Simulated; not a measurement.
# Angle-resolved view of trilayer ScHCl

How far below the vacuum do the levels of trilayer ScHCl lie, and where along the normal do they sit?

Method: DFT, LDA, plane-wave PAW, default files, scalar-relativistic, in the first sound run; inputs show where later runs differ.

### Step 1. The starting structure

The cell holds 18 atoms: 6 Cl, 6 Sc and 6 H. Cell: a = 3.366 Å, b = 3.366 Å, c = 39.207 Å, α = 90.0°, β = 90.0°, γ = 120.0°. It derives from ScHCl. How the cell was made: sheets cut from a layered crystal; 3 sheets. Regions: L1, 1 atom (1 Cl); L2, 1 atom (1 Sc); L3, 1 atom (1 H); mid, 4 atoms (2 Sc and 2 H); rest, 11 atoms (3 H, 3 Sc and 5 Cl). Vacuum lies along c.

### Step 2. Bands by layer

The main run: bands along the zone's path, each state's share in the top and middle regions, the DOS and the planar potential.

The input, input.yaml:

```yaml
crystal:
  lattice:
    - [3.3663806854, 0.0, 0.0]
    - [-1.6831903427, 2.9153711923, 0.0]
    - [0.0, 0.0, 39.207127976]
  atoms:
    - { symbol: Cl, position: [0.6666666667, 0.3333333333, 0.7824363384] }
    - { symbol: Sc, position: [0.0, 0.0, 0.7421195431] }
    - { symbol: H, position: [0.3333333333, 0.6666666667, 0.7289466333] }
    - { symbol: H, position: [0.0, 0.0, 0.692130919] }
    - { symbol: Sc, position: [0.3333333333, 0.6666666667, 0.6789217164] }
    - { symbol: Cl, position: [0.6666666667, 0.3333333333, 0.6388985494] }
    - { symbol: Cl, position: [0.0, 0.0, 0.5715523123] }
    - { symbol: Sc, position: [0.3333333333, 0.6666666667, 0.5315461147] }
    - { symbol: H, position: [0.6666666667, 0.3333333333, 0.5184358876] }
    - { symbol: H, position: [0.3333333333, 0.6666666667, 0.4815641124] }
    - { symbol: Sc, position: [0.6666666667, 0.3333333333, 0.4684538853] }
    - { symbol: Cl, position: [0.0, 0.0, 0.4284476877] }
    - { symbol: Cl, position: [0.3333333333, 0.6666666667, 0.3611014506] }
    - { symbol: Sc, position: [0.6666666667, 0.3333333333, 0.3210782836] }
    - { symbol: H, position: [0.0, 0.0, 0.307869081] }
    - { symbol: H, position: [0.6666666667, 0.3333333333, 0.2710533667] }
    - { symbol: Sc, position: [0.0, 0.0, 0.2578804569] }
    - { symbol: Cl, position: [0.3333333333, 0.6666666667, 0.2175636616] }
kpoints:
  mp_grid: { grid: [12, 12, 1] }
scf:
  occupations: { method: fermi_dirac, width: 0.05 }
  n_extra_bands: 14
hamiltonian:
  xc: lda
  pseudopotentials: { kind: paw }
output:
  forces: true
  write_potential: true
  volumetric_format: []
  dos:
    projected:
      site_lists:
        layer_1: [0]
        layer_2: [1]
        layer_3: [2]
        middle: [7, 8, 9, 10]
        other_layers: [3, 4, 5, 6, 11, 12, 13, 14, 15, 16, 17]
    de: 0.05
    e_range: [-30, 12]
    method: { smearing: { sigma: 0.15, scheme: gaussian } }
  eigenstates:
    kpoints:
      - [0.33333333, 0.33333333, 0.0]
      - [0.3125, 0.3125, 0.0]
      - [0.29166667, 0.29166667, 0.0]
      - [0.27083333, 0.27083333, 0.0]
      - [0.25, 0.25, 0.0]
      - [0.22916667, 0.22916667, 0.0]
      # [... 30 more points ...]
      - [0.375, 0.25, 0.0]
      - [0.35416667, 0.29166667, 0.0]
    e_range: [-8.0, 4.0]
    unfold:
      supercell_matrix: [[1, 0, 0], [0, 1, 0], [0, 0, 1]]
      layers:
        axis: 3
        edges: [0.115541, 0.289461, 0.428101, 0.571899, 0.710538, 0.884458]
```

Launch:

```console
$ dft run input.yaml --threads 8 --pin off --max-ram 20480MiB --backend cpu --events-out ev --progress --plain --runs-dir out
```

Numbers of over 12 decimals in the logs are rounded to 6 here.

Log:

```text
scf.n_extra_bands = 14 over 57 filled bands (N_el = 114.0): the run solves 71 bands
Engine: dft, aarch64-unknown-linux-gnu
Pseudopotentials: kind: paw
Pseudopotential: Cl, paw, valence charge 7, recommended cutoff 420 eV (normal), Cl.paw
Pseudopotential: Sc, paw, valence charge 11, recommended cutoff 420 eV (normal), Sc.paw
Pseudopotential: H, paw, valence charge 1, recommended cutoff 420 eV (normal), H.paw
Functional definition: SPW92
  exchange = slater_x
  correlation = pw_c
Crystal: 18 atoms, lattice volume = 384.789 Å³
Basis set: ecut = 420 eV, 7631 PW (Γ)
Bands: 71, of which v1, the nominal top of the filled ones, is band 57 counted from 1 (56 counted from 0)
Symmetry: 12 space group operations
Space group: P-3m1 (ITA 164), of the structure as read, at distance tolerance 7.3e-5 Å
k-points: 19 of 144
Non-local potential: Cl, projectors of the file, l = 0: 2, l = 1: 2, l = 2: 2
Non-local potential: Sc, projectors of the file, l = 0: 3, l = 1: 2, l = 2: 3, l = 3: 1
Non-local potential: H, projectors of the file, l = 0: 2, l = 1: 1
PAW form: soft (Blöchl's): semilocal exchange-correlation on the pseudo side does not see the compensation charge
PAW frozen core: Cl, regenerated for the run's functional, and the local potential with it (the file was generated under x = pbe(κ = 0.804, μ = 0.219515), c = pbe(β = 0.066725))
PAW frozen core: Sc, regenerated for the run's functional, and the local potential with it (the file was generated under x = pbe(κ = 0.804, μ = 0.219515), c = pbe(β = 0.066725))
PAW one-centre angular grid: Cl, 110 points (default); XC on 64 Gauss nodes
PAW one-centre angular grid: Sc, 590 points (default); XC on 64 Gauss nodes
PAW one-centre angular grid: H, 110 points (default); XC on 64 Gauss nodes
Initial density: superposition of atomic densities (neutral atoms: chi_scale 0, normalization atom), corrected by the library's trained network
Initial wavefunctions: pseudopotential atomic-orbital guess
Functional: x = slater, c = lda
SCF iter   1: F=—  HF=-18918.647423 eV  |F-HF|=—  |Δ(HF+E_count)|=         —  Δρ=7.50e-3  dr2=5.06e-1  ethr=1.77e-3  ⟨swp⟩=6.8  Hψ=5451  notcnv=0  defer=6
preconditioner: auto → LDOS  [metal: Δε(μ)=0.067 eV  Ē_g=8.770 eV  σ=0.050 eV  W_gap=0.32  n_scr=68 (ndim 8)  ℏωp=15.4 eV  f_vac=0.363  D(μ)=3.00/eV (n_scr^D=14)  β→1.0]
SCF iter   2: F=—  HF=-18918.636220 eV  |F-HF|=—  |Δ(HF+E_count)|=   1.12e-2  Δρ=5.08e-3  dr2=3.06e-1  ethr=4.44e-4  ⟨swp⟩=3.3  Hψ=2510  notcnv=0  defer=24
SCF iter   3: F=—  HF=-18918.578175 eV  |F-HF|=—  |Δ(HF+E_count)|=   5.80e-2  Δρ=1.17e-3  dr2=1.61e-2  ethr=2.68e-4  ⟨swp⟩=3.2  Hψ=2146  notcnv=0  defer=24
SCF iter   4: F=—  HF=-18918.575171 eV  |F-HF|=—  |Δ(HF+E_count)|=   3.00e-3  Δρ=2.28e-4  dr2=3.72e-4  ethr=1.41e-5  ⟨swp⟩=2.2  Hψ=2082  notcnv=0  defer=21
SCF iter   5: F=—  HF=-18918.575121 eV  |F-HF|=—  |Δ(HF+E_count)|=   4.98e-5  Δρ=6.53e-5  dr2=1.69e-5  ethr=3.26e-7  ⟨swp⟩=2.3  Hψ=2033  notcnv=0  defer=21
SCF iter   6: F=—  HF=-18918.574915 eV  |F-HF|=—  |Δ(HF+E_count)|=   2.07e-4  Δρ=1.91e-5  dr2=2.37e-6  ethr=1.48e-8  ⟨swp⟩=3.0  Hψ=2559  notcnv=0  defer=21
SCF iter   7: F=—  HF=-18918.574915 eV  |F-HF|=—  |Δ(HF+E_count)|=   1.07e-7  Δρ=5.39e-6  dr2=1.28e-7  ethr=2.08e-9  ⟨swp⟩=2.0  Hψ=1834  notcnv=0  defer=21
SCF iter   8: F=-18918.574915 eV  HF=-18918.574915 eV  |F-HF|=3.97e-9  |Δ(HF+E_count)|=   5.64e-8  Δρ=1.63e-6  dr2=1.61e-8  ethr=8.77e-11  ⟨swp⟩=18.5  Hψ=10551  notcnv=0
SCF 1 converged in 8 iterations: F = -18918.574915 eV  dr2 = 1.61e-8
  greatest PAW one-centre occupation: 0.998 electrons in one spin orbital (limit 2), on the Sc atom at site 16 (counted from 0), in its partial waves of l = 0
NSCF: frozen V_eff on 38 k-points
WARN: The output density's exchange-correlation potential varies sharply where the density is thin. Do not read a vacuum level from v_tot or v_xc, or from such a field of the output density. On a cell that repeats whose density bears no net charge and no dipole along the vacuum's axis use v_es (v_loc + v_h of the components); under efield.dipole_correction with no amplitude use v_es + v_field, which holds any externa [...]
SCF converged after 8 iterations
Free energy (F): -18918.574915 eV
Harris-Foulkes:  -18918.574915 eV  (|F-HF|=3.97e-9)
Internal energy: -18918.548696 eV  (E = F + TS)
E sigma→0 (E₀):  -18918.561805 eV
Entropy (-TS):   -0.026219 eV (-1.457 meV/atom)
Fermi energy:    4.820470 eV
--- Per-component energies (eV) ---
  E_band       = -1564.566712
  E_kinetic    = 2648.789130
  E_local      = -119174.080315  (includes V_loc(G=0)·N_el)
  E_nonlocal   = 703.176609
  E_hartree    = 58272.934965
  E_xc         = -1325.425021
  E_vxc        = -1593.089704  (∫ρ·V_xc dr)
  E_paw        = -9214.112660  (= ΣΔE_a)
  E_vpaw       = -695.216200  (= ΣTr[D̂ρ^β])
  E_aug_tail   = -0.006726  (compensation charges beyond the density's cutoff)
  E_ewald      = 49167.202835
  E_core_change = 2.972487  (= ΣΔE_core)
  E_smearing   = -0.026219  (= −TS)
  E_closure    = 0.000000  (closes the sum)
  Σ components = -18918.574915   (vs F -18918.574915, Δ=0.00e0)
--- Forces (eV/Å), atoms counted from 1 ---
  atom   1  Cl     0.00000000     0.00000000     0.10437954
  atom   2  Sc     0.00000000    -0.00000000     0.09389699
  atom   3  H      0.00000000     0.00000000     0.00973022
  atom   4  H     -0.00000000    -0.00000000    -0.01027986
  atom   5  Sc     0.00000000     0.00000000     0.01786170
  atom   6  Cl     0.00000000    -0.00000000    -0.01129816
  atom   7  Cl     0.00000000     0.00000000     0.01996316
  atom   8  Sc    -0.00000000    -0.00000000     0.00631873
  atom   9  H      0.00000000     0.00000000     0.00304404
  atom  10  H     -0.00000000    -0.00000000    -0.00304404
  atom  11  Sc    -0.00000000     0.00000000    -0.00631873
  atom  12  Cl    -0.00000000    -0.00000000    -0.01996316
  atom  13  Cl    -0.00000000     0.00000000     0.01129816
  atom  14  Sc     0.00000000    -0.00000000    -0.01786170
  atom  15  H      0.00000000     0.00000000     0.01027986
  atom  16  H     -0.00000000    -0.00000000    -0.00973022
  atom  17  Sc    -0.00000000     0.00000000    -0.09389699
  atom  18  Cl    -0.00000000    -0.00000000    -0.10437954
  max |Σ_I F_I| component: 4.16e-17 eV/Å
--- Band table (eV; the first three rows and the last of 19) ---
  k-point 0: bands = [... 53 lower, 1.4196, 5.3683, 5.3683, 5.3712, 5.3712, 5.3744, 5.3744, 5.3761, ... 10 higher]
  k-point 1: bands = [... 53 lower, 1.3041, 5.0735, 5.0815, 5.0907, 5.3524, 5.3665, 5.3806, 5.4259, ... 10 higher]
  k-point 2: bands = [... 53 lower, 0.9579, 4.5262, 4.5363, 4.5488, 5.4123, 5.4251, 5.4328, 5.4375, ... 10 higher]
  k-point 18: bands = [... 53 lower, -0.4270, 3.2895, 3.2895, 3.2920, 6.1740, 6.1740, 6.1784, 6.1907, ... 10 higher]
```

Elapsed: 13 s, on 8 threads of Arm Neoverse V2, shared host; peak memory 1.8 GiB; 98 s of CPU time.

Numbers from this step:

```
free energy                                    : -18918.5749 eV
energy at zero smearing                        : -18918.5618 eV
smearing term TS                               : 0.02622 eV
Fermi energy                                   : 4.820 eV
symmetry operations                            : 12
zero of energy                                 : Fermi level
share of occupied states in no projected shell : 0.0055 of the occupied states in the window
DOS at the Fermi level                         : 3.287 states/eV/cell
work function, upper face                      : 4.022 eV
work function, lower face                      : 4.022 eV
```

A(k,E), total over k along the path and E. Zero: Fermi level.

Ten even steps from '_' (0.1 eV⁻¹) to '@' (21.4 eV⁻¹), each cell a mean:
```
==++++**++==----========--====++==--..__..::::::::::::--====
______..--==******======++======----::::..____________::____
________________..::==******++--::::::::__________..::______
__________________::::______..::________::::::::::..________
________________::..____________::..________________________
____________..::__________________..::______________________
____....::::__________________________::::..________________
::::..____________________________________..::::::::::::::::
____________________________________________________________
____________________________________________________________
____________________________________________________________
______________________......________________________________
__________________............::..__________________________
______________::--::----------::::::..______________________
__________::====++**##%%@@@@##********++::......____________
::::--==++++++++--::--::....----::--==**####******++----::::
%%##**++++++--..::::..........::::......--==++++++******##%%
::--++**==::..::::....________..::::....::--==++++**##++--::
------::..::--::..______________..::--::::....______..--==--
==--....::::::......__________......::::..______________::==
--====--::::..........................::::::........::--==--
______..::::::..______......________::::::------------..____
```
Columns: k along the path (Å⁻¹) from 0 to 2.94; rows upwards: E (eV) from -7.7 to 1.40.

A(k,E), top over k along the path and E. Zero: Fermi level.

Ten even steps from '0' (0.02 eV⁻¹) to '9' (3.48 eV⁻¹), each cell a mean:
```
555664334454345553101222222345
000134666544544443321000000210
000000001246665322220000012000
000000000220001200002222210000
000000002100000021000000000000
000000220000000001200000000000
001222100000000000022100000000
221000000000000000000122222222
000000000000000000000000000000
000000000000000000000000000000
000000000000000000000000000000
000000000000000000000000000000
000000000111111100000000000000
000000023334554332100000000000
000002557778997788741100000000
112356542142113211369987743211
987553102411001330001345588899
236852133100000124112455556632
552124641000000003653110000255
542122111100000011221000000135
123321001111111110002321234421
000012210001111000222233321000
```
Columns: k along the path (Å⁻¹) from 0 to 2.94; rows upwards: E (eV) from -7.7 to 1.40.

A(k,E), middle over k along the path and E. Zero: Fermi level.

Values in eV⁻¹, 12 rows by 16 columns, each cell a mean:
```
1.86 2.52 3.21 3.39 3.39 2.97 2.93 2.87 2.82 1.83 1.23 1.14 1.11 1.12 1.67 1.86
0.08 0.12 0.19 0.37 1.04 2.37 2.82 2.77 2.00 1.44 1.16 0.89 0.67 1.02 0.53 0.08
0.05 0.06 0.09 0.37 1.09 0.40 0.11 0.14 0.80 0.86 0.18 0.34 0.54 0.18 0.06 0.05
0.96 1.01 1.10 0.89 0.14 0.05 0.05 0.05 0.06 0.40 1.07 0.85 0.50 0.60 0.83 0.95
0.29 0.21 0.10 0.05 0.04 0.04 0.04 0.04 0.04 0.04 0.08 0.33 0.66 0.58 0.38 0.30
0.04 0.04 0.04 0.04 0.04 0.06 0.08 0.07 0.05 0.04 0.04 0.04 0.05 0.04 0.04 0.04
0.04 0.04 0.05 0.07 0.24 0.64 0.68 0.67 0.51 0.11 0.06 0.05 0.05 0.05 0.04 0.04
0.09 0.10 0.21 1.07 1.67 2.01 2.71 2.37 1.94 1.63 0.74 0.24 0.19 0.15 0.10 0.09
1.97 2.29 2.43 2.15 1.72 1.62 1.15 1.42 1.60 1.66 2.58 2.96 2.98 2.51 2.03 1.95
2.09 2.06 1.72 0.99 1.02 0.64 0.39 0.46 0.81 0.98 0.95 1.41 1.88 2.42 2.62 2.13
1.44 0.93 1.00 1.20 0.75 0.41 0.34 0.37 0.51 1.04 0.98 0.59 0.21 0.20 0.58 1.42
1.13 1.35 1.35 1.17 0.58 0.49 0.53 0.51 0.49 0.79 1.39 1.26 1.02 1.23 1.39 1.14
```
Columns: k along the path (Å⁻¹) from 0 to 2.94; rows upwards: E (eV) from -7.7 to 1.40.

Peaks of A(k,E) at the labelled points: for each region the eleven nearest the zero at most, each over 6 % of that point's highest, and the highest may be left out; weight and spread sum the levels within three half widths or 0.3 eV, so near peaks share levels. Peaks of the spectral function, the first 40 of 75 rows:

| point | weight on | E (eV) | A (1/eV) | weight near the peak | rms spread of levels (eV) |
| --- | --- | --- | --- | --- | --- |
| K | total | -7.02 | 17.89 | 8 | 0.131 |
| K | total | -6.82 | 13.78 | 8 | 0.131 |
| K | total | -6.4 | 10.51 | 4 | 0.096 |
| K | total | -6.22 | 10.19 | 4 | 0.096 |
| K | total | -5.6 | 23.9 | 8 | 0.108 |
| K | total | -5.26 | 20.26 | 6 | 0.048 |
| K | total | -1.54 | 11.82 | 3 | 0.001 |
| K | total | 1.36 | 24.09 | 6 | 0.009 |
| K | top | -6.8 | 3.034 | 1.02 | 0.058 |
| K | top | -6.74 | 3.048 | 1.02 | 0.058 |
| K | top | -6.4 | 3.772 | 0.963 | 0.056 |
| K | top | -5.58 | 4.582 | 1.79 | 0.111 |
| K | top | -5.36 | 3.633 | 2.017 | 0.128 |
| K | top | -1.54 | 1.971 | 0.499 | 0 |
| K | top | 1.36 | 4.077 | 1.008 | 0.006 |
| K | middle | -7.02 | 5.127 | 1.782 | 0.125 |
| K | middle | -6.82 | 2.123 | 1.782 | 0.125 |
| K | middle | -6.74 | 2.151 | 1.782 | 0.125 |
| K | middle | -6.22 | 2.815 | 0.67 | 0.026 |
| K | middle | -5.62 | 5.247 | 1.433 | 0.081 |
| K | middle | -5.26 | 6.176 | 1.604 | 0.032 |
| K | middle | -1.52 | 3.875 | 0.981 | 0 |
| K | middle | 1.38 | 7.089 | 1.767 | 0.005 |
| Γ | total | -7.26 | 4.397 | 1 | 0 |
| Γ | total | -6.92 | 4.344 | 1 | 0 |
| Γ | total | -5.52 | 4.454 | 1 | 0 |
| Γ | total | -5.1 | 5.152 | 1 | 0 |
| Γ | total | -4.6 | 25.75 | 13 | 0.084 |
| Γ | total | -4.46 | 34.3 | 14 | 0.116 |
| Γ | total | -3.72 | 4.865 | 1 | 0 |
| Γ | total | -3.4 | 4.573 | 1 | 0 |
| Γ | total | 0.56 | 32.95 | 9 | 0.038 |
| Γ | total | 1.04 | 22.67 | 6 | 0.027 |
| Γ | top | -7.62 | 0.76 | 0.177 | 0 |
| Γ | top | -7.26 | 0.998 | 0.236 | 0 |
| Γ | top | -6.92 | 0.577 | 0.126 | 0 |
| Γ | top | -5.52 | 0.498 | 0.104 | 0 |
| Γ | top | -5.1 | 0.961 | 0.202 | 0 |
| Γ | top | -4.44 | 7.871 | 2.509 | 0.093 |
| Γ | top | -3.72 | 0.715 | 0.143 | 0 |

The DOS has structure finer than the step of the table below, so its rows give means over 2 eV, whole bins alone (the curve runs from -30.0 to 1.12 eV). Peaks (eV: height): total -28.5: 83.1, -17.1: 21.8, -5.2: 23.9; Cl 3p -7.1: 8.87, -5.0: 15.8; Sc 3d -5.3: 4.33, -1.5: 7.59, 0.6: 11.5; H 1s -28.7: 0.831, -7.6: 2.30, -5.3: 4.95; Sc 4s -17.4: 0.905, -7.6: 1.62, -1.5: 0.306.

* holds the states left over by the projection beside any projected weight of its own. DOS against E, zero at the Fermi level; means over each step; 7 of 8 lines; values in states/eV/cell:

| E (eV) | total | Cl 3p | Sc 3d | H 1s | Sc 4s | Sc 4p* | Cl 3s |
| --- | --- | --- | --- | --- | --- | --- | --- |
| -28 | 18.0 | 0.0823 | 0.0396 | 0.126 | 0.0371 | 0 | 0.0409 |
| -26 | 0 | 0 | 0 | 0 | 0 | 0 | 0 |
| -24 | 0 | 0 | 0 | 0 | 0 | 0 | 0 |
| -22 | 0 | 0 | 0 | 0 | 0 | 0 | 0 |
| -20 | 0 | 0 | 0 | 0 | 0 | 0 | 0 |
| -18 | 4.81 | 0.0263 | 0.189 | 0.00546 | 0.305 | 0.0522 | 4.23 |
| -16 | 1.19 | 0.00464 | 0.0635 | 9.2e-4 | 0.0191 | 0.0115 | 1.09 |
| -14 | 0 | 0 | 0 | 0 | 0 | 0 | 0 |
| -12 | 0 | 0 | 0 | 0 | 0 | 0 | 0 |
| -10 | 0 | 0 | 0 | 5.3e-6 | 4.7e-6 | 0 | 0 |
| -8 | 4.75 | 2.74 | 0.470 | 0.813 | 0.584 | 0.0740 | 0.0636 |
| -6 | 13.6 | 9.09 | 2.05 | 1.90 | 0.283 | 0.226 | 0.0971 |
| -4 | 5.62 | 3.93 | 0.820 | 0.760 | 0.0194 | 0.0764 | 0.0166 |
| -2 | 2.10 | 0.113 | 1.79 | 0.0112 | 0.0774 | 0.112 | 0.00331 |
| 0 | 5.12 | 0.204 | 4.67 | 0.00981 | 0.0297 | 0.199 | 0.0115 |

Simulated valence spectra by photon energy, shown to 13 eV, since a deeper line would dwarf them at some energies; the 100 % can be that line's tail at the edge; this run's widths, added to any smearing of the DOS itself: Gaussian 0.1 eV, Lorentzian 0.2 eV plus 0.08 an eV of depth. Table of intensity by binding energy, zero at the Fermi level; values in % of the maximum within 13 eV:

| binding energy (eV) | 21.2 eV | 60 eV | 1486.7 eV | 8047.8 eV | 9251.7 eV |
| --- | --- | --- | --- | --- | --- |
| -1 | 0.912 | 1.87 | 1.68 | 3.19 | 3.37 |
| 0 | 5.14 | 21.4 | 3.57 | 5.31 | 5.61 |
| 1 | 10.7 | 44.2 | 6.69 | 10.3 | 11.0 |
| 2 | 5.51 | 16.5 | 5.13 | 7.91 | 8.32 |
| 3 | 5.75 | 7.02 | 6.87 | 9.22 | 9.48 |
| 4 | 24.7 | 25.4 | 25.4 | 26.3 | 26.3 |
| 5 | 97.4 | 96.1 | 98.1 | 94.0 | 92.7 |
| 6 | 72.0 | 72.0 | 76.9 | 87.7 | 88.8 |
| 7 | 45.6 | 42.1 | 53.3 | 74.5 | 77.3 |
| 8 | 18.9 | 17.2 | 25.2 | 54.4 | 58.5 |
| 9 | 4.96 | 4.95 | 8.68 | 20.6 | 22.3 |
| 10 | 2.23 | 2.61 | 5.92 | 16.0 | 17.3 |
| 11 | 1.32 | 1.93 | 5.71 | 17.9 | 19.5 |
| 12 | - | 1.78 | 6.52 | 23.1 | 25.4 |

Maxima picked by a test of local sharpness, so broad peaks and shoulders can be missing; peaks within 0.45 eV of a curve's cut are left out. Valence peaks, by row:

| photon energy (eV) | binding energy (eV) | height (% of the maximum within 13 eV) | main shell | its share (%) |
| --- | --- | --- | --- | --- |
| 21.2 | 5.15 | 100 | Cl 3p | 77.62 |
| 21.2 | 1.45 | 18.83 | Sc 3d | 80.31 |
| 21.2 | 0.15 | 6.654 | Sc 3d | 81.2 |
| 60 | 28.5 | 8.333 | Sc 3p | 86.68 |
| 60 | 17.15 | 35.92 | Cl 3s | 88.42 |
| 60 | 5.2 | 100 | Sc 3d | 47.11 |
| 60 | 1.45 | 79.73 | Sc 3d | 96.74 |
| 60 | 0.15 | 28.45 | Sc 3d | 96.84 |
| 1487 | 28.5 | 316.5 | Sc 3p | 99.32 |
| 1487 | 17.2 | 157.4 | Cl 3s | 96.27 |
| 1487 | 7.05 | 53.47 | Cl 3p | 83.29 |
| 1487 | 5.15 | 100 | Cl 3p | 91.43 |
| 1487 | 1.5 | 11.12 | Sc 3d | 37.79 |
| 8048 | 28.5 | 353.2 | Sc 3p | 97.3 |
| 8048 | 17.2 | 812.9 | Cl 3s | 98.31 |
| 8048 | 7.35 | 78.72 | Cl 3p | 39.27 |
| 8048 | 5.5 | 100 | Cl 3p | 66.28 |
| 8048 | 1.45 | 16.75 | Sc 4s | 45.03 |
| 9252 | 28.5 | 341.8 | Sc 3p | 96.9 |
| 9252 | 17.2 | 904.7 | Cl 3s | 98.37 |
| 9252 | 7.4 | 82.81 | Sc 4s | 36.43 |
| 9252 | 5.5 | 100 | Cl 3p | 62.62 |
| 9252 | 1.45 | 17.9 | Sc 4s | 47.73 |

(Part 1 of 2 ends here.)

[Logs are printed without paths, hosts, clocks, repeated set-up lines and the standing remarks that a program may print on its own settings, such as how far it seeks lower states.]

[Hosts, paths, dates, database ids (printed as entryN), source tags and the programs' standing remarks are cut or masked in the printed files.]

[Maps of the electrostatic potential energy from the program leave out the sawtooth potential of an applied field or a dipole correction, so their vacuum need not be flat; work functions include it.]
